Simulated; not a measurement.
# Cs2AgBiBr6 (Fm-3m): G0W0 under other settings

Aim: change settings of a G0W0 run on Cs2AgBiBr6 (Fm-3m) and see what moves.

Main program and level: unnamed code; G0W0 on PBE, plane waves, PAW; PAW set soft_1.

This is a report of a sequence of runs, with most program output left out.

In doubt: one-shot GW on d or f shells is unsure, so the values of those runs are not to be relied on.

**1. The starting structure**

The structure is cubic, space group Fm-3m (No. 225). Conventional cell: a = 11.488 Å, b = 11.488 Å, c = 11.488 Å, α = 90.00°, β = 90.00°, γ = 90.00°. Nearest to Cs lie 12 Br at 4.06 Å. Nearest to Ag lie 6 Br at 2.86 Å. Bi has 6 Br at 2.88 Å nearest. Nearest to Br lie 1 Ag at 2.86 Å and 1 Bi at 2.88 Å and 4 Cs at 4.06 Å. Farther neighbours and most contacts between anions are not listed.

The cell and positions are those that the Materials Project relaxed with its own functionals (PBE, PBE+U or r2SCAN), kept fixed. Spin-orbit coupling is left out unless a step names it.

**2. The base run: 2×2×2 mesh, 860 empty bands, screening to 100 eV, PAW set soft_1 files**

Now the one-shot GW correction: screening in the RPA, then the self-energy of the levels asked for. This step takes PAW set soft_1 files.

input.yaml reads:

```yaml
crystal:
  lattice:
    - [0.0, 5.744148, 5.744148]
    - [5.744148, 0.0, 5.744148]
    - [5.744148, 5.744148, 0.0]
  atoms:
    - { symbol: Cs, position: [0.75, 0.75, 0.75] }
    - { symbol: Cs, position: [0.25, 0.25, 0.25] }
    - { symbol: Ag, position: [0.5, 0.5, 0.5] }
    - { symbol: Bi, position: [0.0, 0.0, 0.0] }
    - { symbol: Br, position: [0.749194, 0.250806, 0.250806] }
    - { symbol: Br, position: [0.250806, 0.250806, 0.749194] }
    - { symbol: Br, position: [0.250806, 0.749194, 0.749194] }
    - { symbol: Br, position: [0.250806, 0.749194, 0.250806] }
    - { symbol: Br, position: [0.749194, 0.250806, 0.749194] }
    - { symbol: Br, position: [0.749194, 0.749194, 0.250806] }
kpoints:
  mp_grid: { grid: [2, 2, 2] }
hamiltonian:
  xc: pbe
  pseudopotentials: { kind: paw, paw: { folder: soft_1 } }
scf:
  occupations: { method: fixed }
gw:
  n_empty_bands: 860
  ecut_chi: 100
  qp_bands: [v3, c3]
  qp_kpoints: band_edges
  screening: { model: contour_deformation }
```

On the command line:

```sh
$ dft run input.yaml --threads 4 --pin off --max-ram 138240MiB --backend cuda --events-out ev --progress --plain --runs-dir out --devices 1 --max-vram 26GiB
```

Run time: 24 s. Hardware: 1 × NVIDIA H100 80GB HBM3 (shared by 3 runs) with 4 threads of AMD EPYC 7R13 (Zen 3), shared host; peak memory 2 GiB.

Numbers from this step:

| Item | Value |
| --- | --- |
| bands summed | 907 |
| RPA ε∞ on this mesh (eigenvalues) | 5.523, 5.523, 5.523 |
| plane waves in the screening matrix | 869 |
| q-points in the mesh | 8 |
| G0W0 gap on the mesh | 2.297 eV |
| k of the valence top | 0, -0.5, -0.5 |
| k of the conduction bottom | 0, 0, -0.5 |
| starting gap on the mesh | 1.313 eV |
| Z at the valence top | 0.7469 |
| Z at the conduction bottom | 0.7756 |
| least direct G0W0 gap on the computed points | 3.619 eV |

The gap on the mesh goes from 1.31 eV to 2.30 eV, a correction of +0.98 eV. Between the two edge states, bare exchange in place of the xc potential would open the gap by 6.87 eV, and correlation takes back 5.89 eV.

**3. Variant: potentials**

Other atomic data (norm-conserving) test the pseudisation: the cutoff goes from 420 to 960 eV, with the same valence electrons.

This step: G0W0 on PBE, plane waves, norm-conserving pseudopotentials.

input.yaml, as its differences from that of step 2:

```diff
@@ -20,3 +20,3 @@
   xc: pbe
-  pseudopotentials: { kind: paw, paw: { folder: soft_1 } }
+  pseudopotentials: { kind: nc }
 scf:
```

Run time: 22 s. Hardware: 1 × NVIDIA H100 80GB HBM3 (shared by 3 runs) with 4 threads; peak memory 3.3 GiB; 30 s of CPU time.

The G0W0 gap on the mesh is 2.292 eV.

Against the base:

```
setting            base          variant
  files  PAW set soft_1  norm-conserving
```

```
                                    quantity  variant   base
                    starting gap on the mesh    1.312  1.313
                        G0W0 gap on the mesh    2.292  2.297
least direct G0W0 gap on the computed points    3.608  3.619
                        Z at the valence top    0.747  0.747
                  Z at the conduction bottom    0.776  0.776
```

**4. Variant: potentials**

This step: G0W0 on PBE, plane waves, PAW.

input.yaml, as its differences from that of step 3:

```diff
@@ -20,3 +20,3 @@
   xc: pbe
-  pseudopotentials: { kind: nc }
+  pseudopotentials: { kind: paw, source: dft }
 scf:
```

The job ended after 19 s (1 × NVIDIA H100 80GB HBM3 (shared by 3 runs) with 4 threads; peak memory 2.8 GiB; 23 s of CPU time).

The G0W0 gap on the mesh is 2.303 eV.

Against the base:

```
setting            base   variant
  files  PAW set soft_1  hard PAW
```

```
                                    quantity  variant   base
                    starting gap on the mesh    1.317  1.313
                        G0W0 gap on the mesh    2.303  2.297
least direct G0W0 gap on the computed points    3.628  3.619
                        Z at the valence top    0.747  0.747
                  Z at the conduction bottom    0.776  0.776
```

**5. Variant: frequency model**

A plasmon pole stands in for the full frequency dependence of the screening; this run shows what that costs in accuracy.

This step: G0W0 on PBE, plane waves, PAW; PAW set soft_1.

input.yaml, as its differences from that of step 4:

```diff
@@ -20,3 +20,3 @@
   xc: pbe
-  pseudopotentials: { kind: paw, source: dft }
+  pseudopotentials: { kind: paw, paw: { folder: soft_1 } }
 scf:
@@ -28,2 +28,2 @@
   qp_kpoints: band_edges
-  screening: { model: contour_deformation }
+  screening: { model: godby_needs }
```

Run time: 17 s. Hardware: 1 × NVIDIA H100 80GB HBM3 (shared by 3 runs) with 4 threads; peak memory 2.4 GiB.

The G0W0 gap on the mesh is 2.274 eV.

Against the base:

```
        setting                 base       variant
frequency model  contour deformation  plasmon pole
```

```
                                    quantity  variant   base
                    starting gap on the mesh    1.313  1.313
                        G0W0 gap on the mesh    2.274  2.297
least direct G0W0 gap on the computed points    3.669  3.619
                        Z at the valence top    0.774  0.747
                  Z at the conduction bottom    0.801  0.776
```

**6. What came out**

```json
{
 "base": "2.30 eV, 24 s",
 "potentials": "2.30 eV, 19 s",
 "frequency model": "2.27 eV, 17 s"
}
```

In words: Potentials: the gap moves by −0.01 eV (the plane-wave cutoff goes from 420 to 960 eV). Potentials: the gap moves by +0.01 eV (the plane-wave cutoff goes from 420 to 680 eV). Frequency model: the gap moves by −0.02 eV. All runs here use a coarse mesh and modest cutoffs; they test settings and are not final values. The 2×2×2 mesh is coarse for this cell (its supercell is 16 Å along the shortest edge). The RPA ε∞ on it, from the PBE start, is 5.52; such meshes misread the long-range screening, most where the gap is narrow. Where an edge is built on 6p states of lead, bismuth or thallium, scalar-relativistic gaps usually stand too wide, by a few tenths to over one eV. A d shell, filled or nearly so, lies near the gap. One-shot GW converges very slowly in bands there, not always from below, and on a semilocal start the gap tends to come out low; starts rich in exact exchange can overshoot instead. The many-body steps are scalar-relativistic: spin-orbit coupling is not in them.

[Paths, hosts, dates, memory and timing lines, banners, echoed tables and standing remarks are left out of the program output.]

[Logs are printed without paths, hosts, clocks, repeated set-up lines and the standing remarks that a program may print on its own settings, such as how far it seeks lower states.]

[Runs of the session that timed out or met a known fault of the program may be left out.]

[Cells called generated may have been cut or substituted from an entry of the Crystallography Open Database or the Materials Project.]

[Hosts, paths, dates, database ids (printed as entryN), source tags and the programs' standing remarks are cut or masked in the printed files.]
